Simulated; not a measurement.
## Magnetic state of AlV3 from several starts

A self-consistent run ends on one state, which hangs on the start. Several orders of AlV3 are therefore started and their energies compared.

Calculated with an electronic-structure code; PBEsol; plane-wave spin-polarised DFT, collinear, default PAW files, self-consistent single point.

## Step 1: Set-up

The structure is cubic, space group Pm-3n (No. 223). The conventional cell has a = 4.790 Å, b = 4.790 Å, c = 4.790 Å, α = 90.00°, β = 90.00°, γ = 90.00°. Al has 12 V at 2.68 Å nearest. Nearest to V lie 2 V at 2.39 Å and 4 Al at 2.68 Å. Farther neighbours are not listed.

## Step 2: Start 1: ferro ++++++

A self-consistent run from these starting moments shows which magnetic state they lead to.

All moments start parallel, the simplest order.

Input file input.yaml:

```yaml
crystal:
  lattice:
    - [4.7895550667, 0.0, 0.0]
    - [0.0, 4.7895550667, 0.0]
    - [0.0, 0.0, 4.7895550667]
  atoms:
    - { symbol: Al, position: [0.0, 0.0, 0.0] }
    - { symbol: Al, position: [0.5, 0.5, 0.5] }
    - { symbol: V, position: [0.25, 0.0, 0.5], spin: 1.5 }
    - { symbol: V, position: [0.75, 0.0, 0.5], spin: 1.5 }
    - { symbol: V, position: [0.0, 0.5, 0.25], spin: 1.5 }
    - { symbol: V, position: [0.0, 0.5, 0.75], spin: 1.5 }
    - { symbol: V, position: [0.5, 0.75, 0.0], spin: 1.5 }
    - { symbol: V, position: [0.5, 0.25, 0.0], spin: 1.5 }
magnetization:
  spin_polarized: true
kpoints:
  mp_grid: { grid: [10, 10, 10] }
hamiltonian:
  xc: pbesol
scf:
  occupations: { method: fermi_dirac, width: 0.1 }
checkpoint:
  write: ground.run
  compress: false
  write_wavefunctions: false
  write_every: 100000
```

On the command line:

```bash
$ dft run input.yaml --threads 4 --pin off --max-ram 8192MiB --backend cpu --events-out ev --progress --plain --runs-dir out
```

Numbers of over 12 decimals in the logs are rounded to 6 here.

The log of the run:

```text
Engine: dft, aarch64-unknown-linux-gnu
Pseudopotentials: kind: paw
Pseudopotential: Al, paw, valence charge 3, recommended cutoff 420 eV (normal), Al.paw
Pseudopotential: V, paw, valence charge 13, recommended cutoff 420 eV (normal), V.paw
Functional definition: PBEsol
  exchange = pbesol_x
  correlation = pbesol_c
Crystal: 8 atoms, lattice volume = 109.872 Å³
Basis set: ecut = 420 eV, 2109 PW (Γ)
Bands: 56, of which v1, the nominal top of the filled ones, is band 42 counted from 1 (41 counted from 0)
Symmetry: 48 space group operations
Space group: Pm-3n (ITA 223), of the structure as read, at distance tolerance 4.8e-5 Å
Magnetic group: BNS 223.104 (UNI 1606), of the structure as read, at distance tolerance 4.8e-5 Å
k-points: 56 of 1000
Non-local potential: Al, projectors of the file, l = 0: 2, l = 1: 2, l = 2: 1
Non-local potential: V, projectors of the file, l = 0: 3, l = 1: 2, l = 2: 3, l = 3: 1
PAW form: soft (Blöchl's): semilocal exchange-correlation on the pseudo side does not see the compensation charge
PAW frozen core: Al, regenerated for the run's functional, and the local potential with it (the file was generated under x = pbe(κ = 0.804, μ = 0.219515), c = pbe(β = 0.066725))
PAW frozen core: V, regenerated for the run's functional, and the local potential with it (the file was generated under x = pbe(κ = 0.804, μ = 0.219515), c = pbe(β = 0.066725))
PAW one-centre angular grid: Al, 110 points (default); XC on 64 Gauss nodes
PAW one-centre angular grid: V, 590 points (default); XC on 64 Gauss nodes
Initial density: superposition of atomic densities (chi_scale 0.1, normalization cell)
Starting moments: Σ|m| = 9 μB on 6 of 8 sites
Initial wavefunctions: pseudopotential atomic-orbital guess
Functional: x = pbesol(κ = 0.804, μ = 0.123457), c = pbesol(β = 0.046)
SCF iter   1: F=—  HF=-18365.930130 eV  |F-HF|=—  |Δ(HF+E_count)|=         —  Δρ=1.11e-1 (↑1.11e-1 ↓4.50e-2)  dr2=7.02e0  dr2_m=5.47e0  M=2.011 μB ∫|m|=2.246 μB  β_m=0.30  ethr=3.10e-3  ⟨swp⟩=5.8  Hψ=21337  notcnv=0
Mixer restart at iter 1: flushing history
preconditioner: auto → Kerker (q_TF=auto, 2.609 Å⁻¹)  [metal: Δε(μ)=0.001 eV  Ē_g=4.699 eV  σ=0.100 eV  W_gap=0.00  n_scr=26 (ndim 8)  ℏωp=21.3 eV  f_vac=0.000  D(μ)=9.89/eV (n_scr^D=122)]
spin=Collinear: Kerker preconditioning applied to the charge; magnetization (m = ρ↑ − ρ↓) channel mixes plain (no charge-response kernel on spin).
SCF iter   2: F=—  HF=-18361.562560 eV  |F-HF|=—  |Δ(HF+E_count)|=    4.37e0  Δρ=6.81e-2 (↑6.81e-2 ↓4.02e-2)  dr2=1.80e0  dr2_m=2.71e0  M=2.036 μB ∫|m|=2.203 μB  β_m=0.54  ethr=3.10e-3  ⟨swp⟩=2.5  Hψ=11395  notcnv=0  defer=97
SCF iter   3: F=—  HF=-18361.740229 eV  |F-HF|=—  |Δ(HF+E_count)|=   1.78e-1  Δρ=2.03e-2 (↑1.55e-2 ↓2.03e-2)  dr2=2.22e-1  dr2_m=2.94e-1  M=1.508 μB ∫|m|=1.563 μB  β_m=0.77  ethr=2.14e-3  ⟨swp⟩=2.2  Hψ=9366  notcnv=0  defer=97
SCF iter   4: F=—  HF=-18362.026537 eV  |F-HF|=—  |Δ(HF+E_count)|=   2.86e-1  Δρ=3.26e-3 (↑2.87e-3 ↓3.26e-3)  dr2=1.17e-2  dr2_m=7.54e-3  M=0.698 μB ∫|m|=0.706 μB  β_m=0.88  ethr=2.64e-4  ⟨swp⟩=2.5  Hψ=10443  notcnv=0  defer=9
SCF iter   5: F=—  HF=-18362.044125 eV  |F-HF|=—  |Δ(HF+E_count)|=   1.76e-2  Δρ=2.50e-3 (↑2.50e-3 ↓9.77e-4)  dr2=6.75e-3  dr2_m=1.86e-3  M=0.391 μB ∫|m|=0.392 μB  β_m=0.94  ethr=1.40e-5  ⟨swp⟩=2.0  Hψ=10330  notcnv=0
SCF iter   6: F=—  HF=-18362.050873 eV  |F-HF|=—  |Δ(HF+E_count)|=   6.75e-3  Δρ=1.10e-3 (↑1.10e-3 ↓8.69e-4)  dr2=1.56e-4  dr2_m=9.62e-4  M=0.255 μB ∫|m|=0.256 μB  β_m=0.97  ethr=8.04e-6  ⟨swp⟩=2.0  Hψ=8339  notcnv=0
SCF iter   7: F=—  HF=-18362.051167 eV  |F-HF|=—  |Δ(HF+E_count)|=   2.94e-4  Δρ=4.27e-4 (↑4.27e-4 ↓3.97e-4)  dr2=7.54e-5  dr2_m=1.62e-4  M=0.121 μB ∫|m|=0.121 μB  β_m=0.99  ethr=1.86e-7  ⟨swp⟩=2.3  Hψ=10941  notcnv=0
SCF iter   8: F=—  HF=-18362.051235 eV  |F-HF|=—  |Δ(HF+E_count)|=   6.77e-5  Δρ=1.09e-4 (↑1.09e-4 ↓8.30e-5)  dr2=3.56e-5  dr2_m=2.89e-7  M=0.005 μB ∫|m|=0.005 μB  β_m=0.99  ethr=8.97e-8  ⟨swp⟩=2.1  Hψ=10944  notcnv=0
SCF iter   9: F=—  HF=-18362.051226 eV  |F-HF|=—  |Δ(HF+E_count)|=   9.15e-6  Δρ=7.25e-5 (↑5.91e-5 ↓7.25e-5)  dr2=3.18e-7  dr2_m=4.28e-6  M=0.015 μB ∫|m|=0.015 μB  β_m=1.00  ethr=4.24e-8  ⟨swp⟩=2.1  Hψ=8718  notcnv=0
SCF iter  10: F=—  HF=-18362.051226 eV  |F-HF|=—  |Δ(HF+E_count)|=   7.93e-7  Δρ=9.09e-6 (↑9.09e-6 ↓6.90e-6)  dr2=2.03e-8  dr2_m=5.70e-8  M=-0.002 μB ∫|m|=0.002 μB  β_m=1.00  ethr=3.79e-10  ⟨swp⟩=2.1  Hψ=11397  notcnv=0
SCF iter  11: F=—  HF=-18362.051226 eV  |F-HF|=—  |Δ(HF+E_count)|=   3.09e-8  Δρ=2.80e-6 (↑2.80e-6 ↓1.98e-6)  dr2=1.67e-9  dr2_m=5.53e-9  M=-0.001 μB ∫|m|=0.001 μB  β_m=1.00  ethr=2.42e-11  ⟨swp⟩=2.0  Hψ=9907  notcnv=0
SCF iter  12: F=—  HF=-18362.051226 eV  |F-HF|=—  |Δ(HF+E_count)|=   2.28e-9  Δρ=2.90e-7 (↑1.43e-7 ↓2.90e-7)  dr2=5.60e-11  dr2_m=3.37e-11  M=-0.000 μB ∫|m|=0.000 μB  β_m=1.00  ethr=1.99e-12  ⟨swp⟩=2.3  Hψ=10938  notcnv=0
SCF iter  13: F=-18362.051226 eV  HF=-18362.051226 eV  |F-HF|=0.00e0  |Δ(HF+E_count)|=  4.00e-11  Δρ=3.53e-8 (↑3.45e-8 ↓3.53e-8)  dr2=2.24e-12  dr2_m=5.62e-14  M=-0.000 μB ∫|m|=0.000 μB  ethr=1.00e-12  ⟨swp⟩=1.0  Hψ=13031  notcnv=0
SCF 1 converged in 13 iterations: F = -18362.051226 eV  dr2 = 2.24e-12
  greatest PAW one-centre occupation: 1.000 electrons in one spin orbital (limit 2), on the V atom at site 7 (counted from 0), in its partial waves of l = 0
WARN: the starting moments were not kept: the SCF closed with an absolute magnetisation of 4.6e-6 μB, where they sum to 9 μB in size (6 sites). That is at most 0.1 of that sum. Measured as dr2_m measures the in/out step, that magnetisation stands 1.7e-12 eV from none, at or under the dr2_threshold of 1.0e-7 eV: it is no larger than a step whose dr2_m would equal this threshold. The system may hold no moment; this SCF [...]
SCF converged after 13 iterations
Magnetization: -0.0000 μB (42.0000 up, 42.0000 down)
Absolute magnetization: 0.0000 μB (∫|ρ↑−ρ↓|, with the PAW one-centre terms)
Spin contamination: 0.0000 ħ² per cell (⟨S²⟩ above its minimum at these occupations)
Per-site moments (μB) at R_I (Å): [(-1.1849059634318173e-8, 1.104445), (-1.1849059796655222e-8, 1.104445), (-5.412669141989524e-7, 0.987846), (-5.412669140995118e-7, 0.987846), (-5.41266914193296e-7, 0.987846), (-5.41266914158265e-7, 0.987846), (-5.412669141166409e-7, 0.987846), (-5.412669141157691e-7, 0.987846)]
Free energy (F): -18362.051226 eV
Harris-Foulkes:  -18362.051226 eV  (|F-HF|=0.00e0)
Internal energy: -18361.593040 eV  (E = F + TS)
E sigma→0 (E₀):  -18361.822133 eV
Entropy (-TS):   -0.458187 eV (-57.273 meV/atom)
Fermi energy:    14.268824 eV
--- Per-component energies (eV) ---
  E_band       = -983.875305
  E_kinetic    = 2066.870564
  E_local      = -6630.719411  (includes V_loc(G=0)·N_el)
  E_nonlocal   = -240.391578
  E_hartree    = 3031.473008
  E_xc         = -856.880432
  E_vxc        = -1048.858008  (∫ρ·V_xc dr)
  E_paw        = -7429.825741  (= ΣΔE_a)
  E_vpaw       = -1193.724391  (= ΣTr[D̂ρ^β])
  E_aug_tail   = 0.001514  (compensation charges beyond the density's cutoff)
  E_ewald      = -8303.057317
  E_core_change = 0.936353  (= ΣΔE_core)
  E_smearing   = -0.458187  (= −TS)
  E_closure    = 0.000000  (closes the sum)
  Σ components = -18362.051226   (vs F -18362.051226, Δ=0.00e0)
```

It took 14 s on 4 threads of Arm Neoverse V2, shared host; peak memory 0.78 GiB; 54 s of CPU time.

In the SCF lines HF is the Harris–Foulkes energy and dr2 the Hartree energy of the density residual, in eV; the loop may stop once dr2 is under the threshold and the program's other checks hold. Hψ counts applications of the Hamiltonian.

The site moment vanishes on all atoms.

The run ends non-magnetic by the rule used here (no moment over 0.15 μB; the largest is 0.000).

## Step 3: Run 2 (antiferro +−+−+−)

Opposed moments come next; the k mesh has the same density, so that energies compare.

input.yaml, the sections that differ from step 2:

```yaml
crystal:
  lattice:
    - [4.7895550667, 0.0, 0.0]
    - [0.0, 4.7895550667, 0.0]
    - [0.0, 0.0, 4.7895550667]
  atoms:
    - { symbol: Al, position: [0.0, 0.0, 0.0] }
    - { symbol: Al, position: [0.5, 0.5, 0.5] }
    - { symbol: V, position: [0.25, 0.0, 0.5], spin: 1.5 }
    - { symbol: V, position: [0.75, 0.0, 0.5], spin: -1.5 }
    - { symbol: V, position: [0.0, 0.5, 0.25], spin: 1.5 }
    - { symbol: V, position: [0.0, 0.5, 0.75], spin: -1.5 }
    - { symbol: V, position: [0.5, 0.75, 0.0], spin: 1.5 }
    - { symbol: V, position: [0.5, 0.25, 0.0], spin: -1.5 }
output:
  write_density: true
  write_potential: true
  elf: true
  volumetric_format: npy
# magnetization, kpoints, hamiltonian, scf, checkpoint: as in step 2
```

The log of the run:

```text
[...]
Crystal: 8 atoms, lattice volume = 109.872 Å³
Basis set: ecut = 420 eV, 2109 PW (Γ)
Bands: 56, of which v1, the nominal top of the filled ones, is band 42 counted from 1 (41 counted from 0)
Symmetry: 6 space group operations
[...]
k-points: 116 of 1000 (time reversal used)
[...]
Starting moments: Σ|m| = 9 μB on 6 of 8 sites
Starting magnetic order: antiferromagnet; an inversion exchanges its spin sublattices: spin-degenerate at every k-point
[...]
SCF iter   1: F=—  HF=-18366.127908 eV  |F-HF|=—  |Δ(HF+E_count)|=         —  Δρ=8.49e-2 (↑8.49e-2 ↓8.49e-2)  dr2=7.30e0  dr2_m=5.42e0  M=-0.000 μB ∫|m|=2.076 μB  β_m=0.30  ethr=3.10e-3  ⟨swp⟩=5.8  Hψ=45753  notcnv=0
[...]
SCF iter  12: F=-18362.051226 eV  HF=-18362.051226 eV  |F-HF|=2.02e-9  |Δ(HF+E_count)|=   1.04e-8  Δρ=8.23e-7 (↑8.23e-7 ↓8.23e-7)  dr2=2.44e-9  dr2_m=5.92e-12  M=0.000 μB ∫|m|=0.000 μB  ethr=8.41e-12  ⟨swp⟩=3.2  Hψ=41396  notcnv=0
SCF 1 converged in 12 iterations: F = -18362.051226 eV  dr2 = 2.44e-9
[...]
SCF converged after 12 iterations
Magnetization: 0.0000 μB (42.0000 up, 42.0000 down)
Absolute magnetization: 0.0000 μB (∫|ρ↑−ρ↓|, with the PAW one-centre terms)
[...]
Per-site moments (μB) at R_I (Å): [(2.0475874298086246e-9, 1.104445), (2.047586770593518e-9, 1.104445), (-1.948281535904464e-6, 0.987846), (2.0382045152894237e-6, 0.987846), (-1.9482815359453736e-6, 0.987846), (2.0382045153573698e-6, 0.987846), (-1.948281535933261e-6, 0.987846), (2.0382045151922894e-6, 0.987846)]
Free energy (F): -18362.051226 eV
[...]
Internal energy: -18361.593039 eV  (E = F + TS)
E sigma→0 (E₀):  -18361.822133 eV
Entropy (-TS):   -0.458187 eV (-57.273 meV/atom)
Fermi energy:    14.268814 eV
[...]
--- Band table (eV; the first three rows and the last of 232) ---
  k-point 0 ↑: bands = [... 38 lower, 13.4592, 13.8000, 13.8000, 13.8000, 14.2792, 14.2792, 16.1748, 16.1748, ... 10 higher]
  k-point 1 ↑: bands = [... 38 lower, 13.4731, 13.8003, 13.8383, 13.8383, 14.2997, 14.3147, 16.0987, 16.1468, ... 10 higher]
  k-point 2 ↑: bands = [... 38 lower, 13.5125, 13.7979, 13.9067, 13.9067, 14.3263, 14.3958, 15.8517, 16.0818, ... 10 higher]
  k-point 115 ↓: bands = [... 38 lower, 14.3332, 14.3332, 14.3332, 14.3332, 14.4185, 14.4185, 14.4185, 14.4185, ... 10 higher]
```

Elapsed: 2.8 min, on 4 threads; peak memory 1.6 GiB.

The site moment vanishes on all atoms.

The run ends non-magnetic by the rule used here (no moment over 0.15 μB; the largest is 0.000).

Valence density in the ac plane at fractional y = 0.000, with atoms of Al and V within 0.2 Å of it. It is the smooth field of the valence electrons, not physical close to the nuclei.

Values in e/Å³, 13 rows by 14 columns, each cell a mean:
```
 0  0  0  0  0  0  0  0  0  0  0  0  0  0
 0  0  0  0  0  0  0  0  0  0  0  0  0  0
 0  0  0  0  0  0  0  0  0  0  0  0  0  0
 0  0  0  0  0  0  0  0  0  0  0  0  0  0
 0  0  1  3  2  1  0  0  0  1  3  2  1  0
 0  1  5 11  9  3  1  0  1  5 11  9  3  1
 0  2  7 14 12  4  1  0  2  7 14 12  4  1
 0  1  3  6  5  2  0  0  1  3  6  5  2  0
 0  0  1  1  1  0  0  0  0  1  1  1  0  0
 0  0  0  0  0  0  0  0  0  0  0  0  0  0
 0  0  0  0  0  0  0  0  0  0  0  0  0  0
 0  0  0  0  0  0  0  0  0  0  0  0  0  0
 0  0  0  0  0  0  0  0  0  0  0  0  0  0
```
Columns run along a (4.8 Å), rows up along c (4.8 Å). Atoms in or near the plane, at fractional coordinates: Al at (0.00, 0.00), V at (0.25, 0.50), V at (0.75, 0.50).

ELF in the ac plane at fractional y = 0.000, with atoms of Al and V within 0.2 Å of it. It is the smooth field of the valence electrons, not physical close to the nuclei.

Values, 13 rows by 14 columns, each cell a mean:
```
0.07 0.08 0.42 0.62 0.51 0.35 0.28 0.26 0.30 0.41 0.58 0.59 0.26 0.04
0.23 0.37 0.57 0.62 0.54 0.45 0.37 0.36 0.40 0.48 0.58 0.62 0.50 0.29
0.57 0.52 0.44 0.39 0.39 0.44 0.48 0.49 0.46 0.42 0.38 0.41 0.47 0.55
0.49 0.31 0.18 0.17 0.18 0.23 0.39 0.47 0.31 0.19 0.18 0.17 0.21 0.39
0.30 0.20 0.34 0.53 0.47 0.26 0.23 0.31 0.21 0.34 0.53 0.47 0.25 0.22
0.24 0.35 0.67 0.74 0.73 0.55 0.25 0.24 0.35 0.66 0.74 0.74 0.55 0.25
0.24 0.41 0.71 0.71 0.73 0.62 0.29 0.24 0.42 0.71 0.71 0.74 0.62 0.29
0.26 0.25 0.52 0.71 0.65 0.39 0.22 0.27 0.25 0.51 0.70 0.66 0.39 0.21
0.39 0.22 0.18 0.28 0.24 0.18 0.30 0.40 0.23 0.19 0.28 0.24 0.17 0.29
0.57 0.45 0.30 0.24 0.26 0.35 0.47 0.51 0.42 0.30 0.24 0.26 0.35 0.51
0.43 0.49 0.55 0.55 0.51 0.47 0.43 0.42 0.45 0.49 0.53 0.56 0.54 0.46
0.06 0.18 0.50 0.63 0.53 0.39 0.31 0.29 0.34 0.44 0.59 0.62 0.37 0.10
0.15 0.05 0.35 0.61 0.49 0.33 0.26 0.25 0.28 0.38 0.56 0.55 0.18 0.07
```
Columns run along a (4.8 Å), rows up along c (4.8 Å). Atoms in or near the plane, at fractional coordinates: Al at (0.00, 0.00), V at (0.25, 0.50), V at (0.75, 0.50).

## Step 4: Outcome

```yaml
lowest_state_found: non-magnetic
starts_that_kept_a_moment: 0 of 2
```

What this shows: None of the 2 starts keeps a moment, so these runs find no magnetism at this level; orders in larger cells may still exist. The runs' energies spread over under 0.001 meV an atom.

**Limits.** Only free energies at a smearing of 0.1 eV are compared; with states at the Fermi level the differences shift at zero width. Only 1 distinct end states were reached, which is no proof of the ground state: further patterns and wavevectors are not in the ranking. The cell is a computed entry of a database, at its computed volume; whether it is the phase that this substance takes at low temperature was not checked, so the results belong to this structure alone.

[Logs and program files are shortened in this print: banners, set-up blocks, solver, clock and traceback lines can be left out without a mark of their own.]

[Logs are printed without paths, hosts, clocks, repeated set-up lines and the standing remarks that a program may print on its own settings, such as how far it seeks lower states.]

[Hosts, paths, dates, database ids (printed as entryN), source tags and the programs' standing remarks are cut or masked in the printed files.]

[Where a cell is said to come from a database of computed structures, the database is the Materials Project.]
